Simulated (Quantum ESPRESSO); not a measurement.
# Collinear magnetic orders of KCrO2 with Quantum ESPRESSO, part 2 of 3

Aim: find out which collinear order of KCrO2 costs least.

Quantum ESPRESSO 7.5; PBEsol; plane waves with GBRV 1.5 PBE potentials, no spin-orbit coupling.

So far, absolute magnetization (μB): step 2 (run 1 (ferro +)) 3.09.

## Step 3: Start 2: antiferro q=(0,0,1/2) +−

The cell is doubled to 8 atoms to hold this order. The wavevector q is in fractions of the reciprocal vectors of the crystal's primitive cell, as the cells of these inputs are built from it; moments change sign between cells as cos(2π q·R).

The input, pw.in:

```
&CONTROL
  calculation = 'scf'
  prefix = 'pwscf'
  outdir = './tmp'
  pseudo_dir = './pseudo'
  disk_io = 'nowf'
  tprnfor = .true.
  tstress = .true.
/
&SYSTEM
  ibrav = 0
  nat = 8
  ntyp = 4
  ecutwfc = 40
  ecutrho = 280
  nbnd = 47
  input_dft = 'pbesol'
  occupations = 'smearing'
  smearing = 'fd'
  degauss = 0.00999582
  nspin = 2
  starting_magnetization(1) = 0
  starting_magnetization(2) = 0.2143
  starting_magnetization(3) = -0.2143
  starting_magnetization(4) = 0
/
&ELECTRONS
  conv_thr = 1.6d-08
  electron_maxstep = 150
  mixing_beta = 0.3
/
ATOMIC_SPECIES
K      39.0983 k_pbe_v1.4.uspp.F.UPF
Cr1    51.9961 cr_pbe_v1.5.uspp.F.UPF
Cr2    51.9961 cr_pbe_v1.5.uspp.F.UPF
O      15.9990 o_pbe_v1.2.uspp.F.UPF
CELL_PARAMETERS bohr
   2.8763993774    1.6606899549   11.2704525891
  -2.8763993774    1.6606899549   11.2704525891
   0.0000000000   -6.6427598195   22.5409051781
ATOMIC_POSITIONS crystal
K       0.0000000000    0.0000000000    0.0000000000
K       0.0000000000    0.0000000000    0.5000000000
Cr1     0.5000000000    0.5000000000    0.2500000000
Cr2     0.5000000000    0.5000000000    0.7500000000
O       0.2241000000    0.2241000000    0.1120500000
O       0.2241000000    0.2241000000    0.6120500000
O       0.7759000000    0.7759000000    0.3879500000
O       0.7759000000    0.7759000000    0.8879500000
K_POINTS automatic
8 8 4 0 0 0
```

Command:

```sh
> OMP_NUM_THREADS=1 mpirun -n 4 pw.x -nk 4 -in pw.in > pw.out
```

Output:

```text
[banner, memory and clock lines left out]
Program PWSCF v.7.5 starts

     IMPORTANT: XC functional enforced from input :
     Exchange-correlation= PBESOL
                           (   1   4  10   8   0   0   0)
     Any further DFT definition will be discarded
     Please, verify this is what you really want

     Message from routine setup:
     using ibrav=0 with symmetry is DISCOURAGED, use correct ibrav instead

     bravais-lattice index     =            0
     lattice parameter (alat)  =      11.7497  a.u.
     unit-cell volume          =     646.0414 (a.u.)^3
     number of atoms/cell      =            8
     number of atomic types    =            4
     number of electrons       =        70.00
     number of Kohn-Sham states=           47
     kinetic-energy cutoff     =      40.0000  Ry
     charge density cutoff     =     280.0000  Ry
     scf convergence threshold =      1.6E-08
     mixing beta               =       0.3000
     number of iterations used =            8  plain     mixing
     Exchange-correlation= PBESOL
                           (   1   4  10   8   0   0   0)

     celldm(1)=  11.749667  celldm(2)=   0.000000  celldm(3)=   0.000000
     celldm(4)=   0.000000  celldm(5)=   0.000000  celldm(6)=   0.000000

     crystal axes: (cart. coord. in units of alat)
               a(1) = (   0.244807   0.141339   0.959215 )
               a(2) = (  -0.244807   0.141339   0.959215 )
               a(3) = (   0.000000  -0.565357   1.918429 )

     reciprocal axes: (cart. coord. in units 2 pi/alat)
               b(1) = (  2.042426  1.179195  0.347507 )
               b(2) = ( -2.042426  1.179195  0.347507 )
               b(3) = (  0.000000 -1.179195  0.173753 )

     PseudoPot. # 1 for K  read from file:
     k_pbe_v1.4.uspp.F.UPF
     Pseudo is Ultrasoft + core correction, Zval =  9.0

     PseudoPot. # 2 for Cr read from file:
     cr_pbe_v1.5.uspp.F.UPF
     Pseudo is Ultrasoft + core correction, Zval = 14.0

     PseudoPot. # 3 for Cr read from file:
     cr_pbe_v1.5.uspp.F.UPF
     Pseudo is Ultrasoft + core correction, Zval = 14.0

     PseudoPot. # 4 for O  read from file:
     o_pbe_v1.2.uspp.F.UPF
     Pseudo is Ultrasoft + core correction, Zval =  6.0

     atomic species   valence    mass     pseudopotential
     K                 9.00    39.09830     K ( 1.00)
     Cr1              14.00    51.99610     Cr( 1.00)
     Cr2              14.00    51.99610     Cr( 1.00)
     O                 6.00    15.99900     O ( 1.00)

     Starting magnetic structure
     atomic species   magnetization
     K               0.000
     Cr1             0.214
     Cr2            -0.214
     O               0.000

      4 Sym. Ops., with inversion, found ( 2 have fractional translation)

   Cartesian axes

     site n.     atom                  positions (alat units)
         1        K      tau(   1) = (   0.0000000   0.0000000   0.0000000  )
         2        K      tau(   2) = (   0.0000000  -0.2826787   0.9592147  )
         3        Cr1    tau(   3) = (   0.0000000   0.0000000   1.4388220  )
         4        Cr2    tau(   4) = (   0.0000000  -0.2826787   2.3980367  )
         5        O      tau(   5) = (   0.0000000   0.0000000   0.6448800  )
         6        O      tau(   6) = (   0.0000000  -0.2826787   1.6040947  )
         7        O      tau(   7) = (  -0.0000000   0.0000000   2.2327640  )
         8        O      tau(   8) = (  -0.0000000  -0.2826787   3.1919787  )

     number of k points=    78  Fermi-Dirac smearing, width (Ry)=  0.0100
                       cart. coord. in units 2pi/alat
        k(    1) = (   0.0000000   0.0000000   0.0000000), wk =   0.0039062
        k(    2) = (   0.0000000  -0.2947988   0.0434383), wk =   0.0078125
        k(    3) = (   0.0000000   0.5895976  -0.0868766), wk =   0.0039062
        k(    4) = (  -0.2553033   0.1473994   0.0434383), wk =   0.0156250
        k(    5) = (  -0.2553033  -0.1473994   0.0868766), wk =   0.0156250
        [... 73 further k-points ...]

     Dense  grid:    51179 G-vectors     FFT dimensions: (  64,  64, 128)

     Smooth grid:    22067 G-vectors     FFT dimensions: (  48,  48,  96)

     Check: negative core charge=   -0.000005
     Generating pointlists ...
     new r_m :   0.1744 (alat units)  2.0489 (a.u.) for type    1
     new r_m :   0.1351 (alat units)  1.5871 (a.u.) for type    2
     new r_m :   0.1351 (alat units)  1.5871 (a.u.) for type    3
     new r_m :   0.1351 (alat units)  1.5871 (a.u.) for type    4

     Initial potential from superposition of free atoms

     starting charge      66.9931, renormalised to      70.0000

     negative rho (up, down):  1.409E-03 1.409E-03
     Starting wfcs are   52 randomized atomic wfcs

     Self-consistent Calculation

     iteration #  1     ecut=    40.00 Ry     beta= 0.30
     Davidson diagonalization with overlap
     ethr =  1.00E-02,  avg # of iterations =  6.6

     negative rho (up, down):  1.732E-03 1.733E-03

     total energy              =    -592.99357288 Ry
     estimated scf accuracy    <       2.68760549 Ry

     total magnetization       =     0.00 Bohr mag/cell
     absolute magnetization    =     5.30 Bohr mag/cell

     iteration #  2     ecut=    40.00 Ry     beta= 0.30
     Davidson diagonalization with overlap
     ethr =  3.84E-03,  avg # of iterations =  2.2

     negative rho (up, down):  1.585E-03 1.586E-03

     total energy              =    -593.42771862 Ry
     estimated scf accuracy    <       0.58475897 Ry

     total magnetization       =    -0.00 Bohr mag/cell
     absolute magnetization    =     5.99 Bohr mag/cell

     [... further iterations left out ...]

     iteration # 13     ecut=    40.00 Ry     beta= 0.30
     Davidson diagonalization with overlap
     ethr =  1.95E-10,  avg # of iterations =  4.5

     negative rho (up, down):  3.841E-03 3.841E-03

     total energy              =    -593.52537303 Ry
     estimated scf accuracy    <       0.00000010 Ry

     total magnetization       =     0.00 Bohr mag/cell
     absolute magnetization    =     6.04 Bohr mag/cell

     iteration # 14     ecut=    40.00 Ry     beta= 0.30
     Davidson diagonalization with overlap
     ethr =  1.46E-10,  avg # of iterations =  2.0

     negative rho (up, down):  3.841E-03 3.841E-03

     Magnetic moment per site  (integrated on atomic sphere of radius R)
     atom   1 (R=0.174)  charge=  7.4494  magn=  0.0000
     atom   2 (R=0.174)  charge=  7.4494  magn=  0.0000
     atom   3 (R=0.135)  charge= 11.0292  magn=  2.3652
     atom   4 (R=0.135)  charge= 11.0292  magn= -2.3652
     atom   5 (R=0.135)  charge=  5.5521  magn=  0.0024
     atom   6 (R=0.135)  charge=  5.5521  magn= -0.0024
     atom   7 (R=0.135)  charge=  5.5521  magn=  0.0024
     atom   8 (R=0.135)  charge=  5.5521  magn= -0.0024

     End of self-consistent calculation

     Number of k-points >= 100: set verbosity='high' to print the bands.

     the Fermi energy is    11.9416 ev

!    total energy              =    -593.52537312 Ry
     estimated scf accuracy    <          9.5E-10 Ry
     smearing contrib. (-TS)   =      -0.00037080 Ry
     internal energy E=F+TS    =    -593.52500233 Ry

     The total energy is F=E-TS. E is the sum of the following terms:
     one-electron contribution =    -285.55983081 Ry
     hartree contribution      =     178.47088686 Ry
     xc contribution           =     -91.47927791 Ry
     ewald contribution        =    -394.95678046 Ry

     total magnetization       =     0.00 Bohr mag/cell
     absolute magnetization    =     6.04 Bohr mag/cell

     convergence has been achieved in  14 iterations

     negative rho (up, down):  3.841E-03 3.841E-03

     Forces acting on atoms (cartesian axes, Ry/au):

     atom    1 type  1   force =    -0.00000000   -0.00000734    0.00000250
     atom    2 type  1   force =     0.00000000    0.00000734   -0.00000250
     atom    3 type  2   force =     0.00000000    0.00000000    0.00000000
     atom    4 type  3   force =     0.00000000    0.00000000    0.00000000
     atom    5 type  4   force =     0.00000000   -0.00330075   -0.00746944
     atom    6 type  4   force =     0.00000000   -0.00330141   -0.00746948
     atom    7 type  4   force =    -0.00000000    0.00330075    0.00746944
     atom    8 type  4   force =    -0.00000000    0.00330141    0.00746948

     Total force =     0.016333     Total SCF correction =     0.000100

     Computing stress (Cartesian axis) and pressure

     negative rho (up, down):  3.841E-03 3.841E-03
          total   stress  (Ry/bohr**3)                   (kbar)     P=      -38.05
  -0.00015971  -0.00000000   0.00000000          -23.49       -0.00        0.00
  -0.00000000  -0.00030361  -0.00003694           -0.00      -44.66       -5.43
  -0.00000000  -0.00003694  -0.00031266           -0.00       -5.43      -45.99
```

Wall time 6 min (4 MPI ranks of Arm Neoverse V2, shared host); peak memory 1.1 GiB.

Spin moment in the atom's sphere by atom:

```csv
atom,spin moment in the atom's sphere (μB)
K1,0.00
K2,0.00
Cr3,2.37
Cr4,-2.37
O5,0.00
O6,0.00
O7,0.00
O8,0.00
```

Numbers from this step:

| Item | Value |
| --- | --- |
| smearing term TS | 0.005045 eV |
| pressure | -3.805 GPa |
| magnetization | 0 μB |
| absolute magnetization | 6.039 μB |
| final state | antiferromagnetic |

## Step 4: Run 3, typed as antiferro q=(1/2,1/2,1/2) +−

The cell is doubled to 8 atoms to hold this order.

The input, pw.in:

```
&CONTROL
  calculation = 'scf'
  prefix = 'pwscf'
  outdir = './tmp'
  pseudo_dir = './pseudo'
  disk_io = 'nowf'
  tprnfor = .true.
  tstress = .true.
/
&SYSTEM
  ibrav = 0
  nat = 8
  ntyp = 4
  ecutwfc = 40
  ecutrho = 280
  nbnd = 47
  input_dft = 'pbesol'
  occupations = 'smearing'
  smearing = 'fd'
  degauss = 0.00999582
  nspin = 2
  starting_magnetization(1) = 0
  starting_magnetization(2) = 0.2143
  starting_magnetization(3) = -0.2143
  starting_magnetization(4) = 0
/
&ELECTRONS
  conv_thr = 1.6d-08
  electron_maxstep = 150
  mixing_beta = 0.3
/
ATOMIC_SPECIES
K      39.0983 k_pbe_v1.4.uspp.F.UPF
Cr1    51.9961 cr_pbe_v1.5.uspp.F.UPF
Cr2    51.9961 cr_pbe_v1.5.uspp.F.UPF
O      15.9990 o_pbe_v1.2.uspp.F.UPF
CELL_PARAMETERS bohr
   5.7527987549    3.3213799098   22.5409051781
   0.0000000000    3.3213799098   22.5409051781
   2.8763993774   -1.6606899549   22.5409051781
ATOMIC_POSITIONS crystal
K       0.0000000000    0.0000000000    0.0000000000
K       0.5000000000    0.0000000000    0.0000000000
Cr1     0.7500000000    0.5000000000    0.5000000000
Cr2     0.2500000000    0.5000000000    0.5000000000
O       0.8879500000    0.2241000000    0.2241000000
O       0.3879500000    0.2241000000    0.2241000000
O       0.6120500000    0.7759000000    0.7759000000
O       0.1120500000    0.7759000000    0.7759000000
K_POINTS automatic
4 8 8 0 0 0
```

Output:

```text
     [... lines left out ...]
Program PWSCF v.7.5 starts
     [... lines left out ...]
     number of atoms/cell      =            8
     [... lines left out ...]
     number of electrons       =        70.00
     number of Kohn-Sham states=           47
     kinetic-energy cutoff     =      40.0000  Ry
     charge density cutoff     =     280.0000  Ry
     scf convergence threshold =      1.6E-08
     [... lines left out ...]
     12 Sym. Ops., with inversion, found ( 6 have fractional translation)
     [... lines left out ...]
     number of k points=    35  Fermi-Dirac smearing, width (Ry)=  0.0100
     [... lines left out ...]
     iteration # 14     ecut=    40.00 Ry     beta= 0.30
     [... lines left out ...]
     Magnetic moment per site  (integrated on atomic sphere of radius R)
     atom   1 (R=0.087)  charge=  7.4495  magn=  0.0000
     atom   2 (R=0.087)  charge=  7.4495  magn=  0.0000
     atom   3 (R=0.068)  charge= 11.0351  magn=  2.4473
     atom   4 (R=0.068)  charge= 11.0351  magn= -2.4473
     atom   5 (R=0.068)  charge=  5.5531  magn= -0.0040
     atom   6 (R=0.068)  charge=  5.5531  magn=  0.0040
     atom   7 (R=0.068)  charge=  5.5531  magn= -0.0040
     atom   8 (R=0.068)  charge=  5.5531  magn=  0.0040
     [... lines left out ...]
     the Fermi energy is    12.0068 ev
!    total energy              =    -593.52085761 Ry
     estimated scf accuracy    <          2.9E-09 Ry
     smearing contrib. (-TS)   =      -0.00062372 Ry
     [... lines left out ...]
     total magnetization       =    -0.00 Bohr mag/cell
     absolute magnetization    =     6.17 Bohr mag/cell
     convergence has been achieved in  14 iterations
     [... lines left out ...]
     Total force =     0.026814     Total SCF correction =     0.000101
     [... lines left out ...]
          total   stress  (Ry/bohr**3)                   (kbar)     P=      -28.17
     [... lines left out ...]
```

Run time: 11 min. Hardware: 4 MPI ranks; peak memory 2.9 GiB; 43 min of CPU time.

Spin moment in the atom's sphere by atom:

```csv
atom,spin moment in the atom's sphere (μB)
K1,0.00
K2,0.00
Cr3,2.45
Cr4,-2.45
O5,0.00
O6,0.00
O7,0.00
O8,0.00
```

This step gave:

```yaml
smearing_term_ts: 0.008486 eV
pressure: -2.817 GPa
magnetization: 0 μB
absolute_magnetization: 6.167 μB
final_state: antiferromagnetic
```

## Step 5: Start 4: antiferro q=(0,1/2,1/2) +−

This order needs a doubled cell of 8 atoms.

The input, pw.in:

```
&CONTROL
  calculation = 'scf'
  prefix = 'pwscf'
  outdir = './tmp'
  pseudo_dir = './pseudo'
  disk_io = 'nowf'
  tprnfor = .true.
  tstress = .true.
/
&SYSTEM
  ibrav = 0
  nat = 8
  ntyp = 4
  ecutwfc = 40
  ecutrho = 280
  nbnd = 47
  input_dft = 'pbesol'
  occupations = 'smearing'
  smearing = 'fd'
  degauss = 0.00999582
  nspin = 2
  starting_magnetization(1) = 0
  starting_magnetization(2) = 0.2143
  starting_magnetization(3) = -0.2143
  starting_magnetization(4) = 0
/
&ELECTRONS
  conv_thr = 1.6d-08
  electron_maxstep = 150
  mixing_beta = 0.3
/
ATOMIC_SPECIES
K      39.0983 k_pbe_v1.4.uspp.F.UPF
Cr1    51.9961 cr_pbe_v1.5.uspp.F.UPF
Cr2    51.9961 cr_pbe_v1.5.uspp.F.UPF
O      15.9990 o_pbe_v1.2.uspp.F.UPF
CELL_PARAMETERS bohr
   2.8763993774    1.6606899549   11.2704525891
  -5.7527987549    3.3213799098   22.5409051781
  -2.8763993774   -1.6606899549   22.5409051781
ATOMIC_POSITIONS crystal
K       0.0000000000    0.0000000000    0.0000000000
K       0.0000000000    0.5000000000    0.0000000000
Cr1     0.5000000000    0.0000000000    0.5000000000
Cr2     0.5000000000    0.5000000000    0.5000000000
O       0.2241000000    0.0000000000    0.2241000000
O       0.2241000000    0.5000000000    0.2241000000
O       0.7759000000    0.0000000000    0.7759000000
O       0.7759000000    0.5000000000    0.7759000000
K_POINTS automatic
8 4 8 0 0 0
```

Output:

```text
     [... lines left out ...]
Program PWSCF v.7.5 starts
     [... lines left out ...]
     number of atoms/cell      =            8
     [... lines left out ...]
     number of electrons       =        70.00
     number of Kohn-Sham states=           47
     kinetic-energy cutoff     =      40.0000  Ry
     charge density cutoff     =     280.0000  Ry
     scf convergence threshold =      1.6E-08
     [... lines left out ...]
      4 Sym. Ops., with inversion, found
     [... lines left out ...]
     number of k points=    86  Fermi-Dirac smearing, width (Ry)=  0.0100
     [... lines left out ...]
     iteration # 14     ecut=    40.00 Ry     beta= 0.30
     [... lines left out ...]
     Magnetic moment per site  (integrated on atomic sphere of radius R)
     atom   1 (R=0.174)  charge=  7.4495  magn= -0.0013
     atom   2 (R=0.174)  charge=  7.4493  magn=  0.0013
     atom   3 (R=0.135)  charge= 11.0290  magn=  2.3650
     atom   4 (R=0.135)  charge= 11.0288  magn= -2.3649
     atom   5 (R=0.135)  charge=  5.5520  magn= -0.0023
     atom   6 (R=0.135)  charge=  5.5520  magn=  0.0023
     atom   7 (R=0.135)  charge=  5.5520  magn= -0.0023
     atom   8 (R=0.135)  charge=  5.5520  magn=  0.0023
     [... lines left out ...]
     the Fermi energy is    11.9393 ev
!    total energy              =    -593.52537172 Ry
     estimated scf accuracy    <          3.7E-09 Ry
     smearing contrib. (-TS)   =      -0.00037589 Ry
     [... lines left out ...]
     total magnetization       =    -0.00 Bohr mag/cell
     absolute magnetization    =     6.04 Bohr mag/cell
     convergence has been achieved in  14 iterations
     [... lines left out ...]
     Total force =     0.016340     Total SCF correction =     0.000154
     [... lines left out ...]
          total   stress  (Ry/bohr**3)                   (kbar)     P=      -38.03
     [... lines left out ...]
```

Elapsed: 12 min, on 4 MPI ranks; peak memory 1.9 GiB.

Numbers from this step:

```yaml
smearing_term_ts: 0.005114 eV
pressure: -3.803 GPa
magnetization: 0 μB
absolute_magnetization: 6.042 μB
final_state: antiferromagnetic
largest_moment: 2.365 μB
```

## Step 6: Start 5: no spin polarisation

The input, pw.in:

```
&CONTROL
  calculation = 'scf'
  prefix = 'pwscf'
  outdir = './tmp'
  pseudo_dir = './pseudo'
  disk_io = 'nowf'
  tprnfor = .true.
  tstress = .true.
/
&SYSTEM
  ibrav = 0
  nat = 4
  ntyp = 3
  ecutwfc = 40
  ecutrho = 280
  nbnd = 26
  input_dft = 'pbesol'
  occupations = 'smearing'
  smearing = 'fd'
  degauss = 0.00999582
/
&ELECTRONS
  conv_thr = 8d-09
  electron_maxstep = 150
  mixing_beta = 0.3
/
ATOMIC_SPECIES
K      39.0983 k_pbe_v1.4.uspp.F.UPF
Cr     51.9961 cr_pbe_v1.5.uspp.F.UPF
O      15.9990 o_pbe_v1.2.uspp.F.UPF
CELL_PARAMETERS bohr
   2.8763993774    1.6606899549   11.2704525891
  -2.8763993774    1.6606899549   11.2704525891
   0.0000000000   -3.3213799098   11.2704525891
ATOMIC_POSITIONS crystal
K       0.0000000000    0.0000000000    0.0000000000
Cr      0.5000000000    0.5000000000    0.5000000000
O       0.2241000000    0.2241000000    0.2241000000
O       0.7759000000    0.7759000000    0.7759000000
K_POINTS automatic
8 8 8 0 0 0
```

Output:

```text
     [... lines left out ...]
Program PWSCF v.7.5 starts
     [... lines left out ...]
     number of atoms/cell      =            4
     [... lines left out ...]
     number of electrons       =        35.00
     number of Kohn-Sham states=           26
     kinetic-energy cutoff     =      40.0000  Ry
     charge density cutoff     =     280.0000  Ry
     scf convergence threshold =      8.0E-09
     [... lines left out ...]
     12 Sym. Ops., with inversion, found
     [... lines left out ...]
     number of k points=    65  Fermi-Dirac smearing, width (Ry)=  0.0100
     [... lines left out ...]
     iteration # 12     ecut=    40.00 Ry     beta= 0.30
     [... lines left out ...]
     the Fermi energy is    11.8048 ev
!    total energy              =    -296.68258002 Ry
     estimated scf accuracy    <          2.0E-09 Ry
     smearing contrib. (-TS)   =      -0.02101938 Ry
     [... lines left out ...]
     convergence has been achieved in  12 iterations
     [... lines left out ...]
     Total force =     0.013053     Total SCF correction =     0.000041
     [... lines left out ...]
          total   stress  (Ry/bohr**3)                   (kbar)     P=      -96.97
     [... lines left out ...]
```

Wall time 32 s (4 MPI ranks); peak memory 0.43 GiB.

This step gave:

| Item | Value |
| --- | --- |
| smearing term TS | 0.2860 eV |
| pressure | -9.697 GPa |
| final state | non-magnetic (no spin polarisation) |

(Continued in part 3 of 3.)

[Logs and program files are shortened in this print: banners, set-up blocks, solver, clock and traceback lines can be left out without a mark of their own.]

[Logs are printed without paths, hosts, clocks, repeated set-up lines and the standing remarks that a program may print on its own settings, such as how far it seeks lower states.]

[Hosts, paths, dates, database ids (printed as entryN), source tags and the programs' standing remarks are cut or masked in the printed files.]

[Where a cell is said to come from a database of computed structures, the database is the Materials Project.]
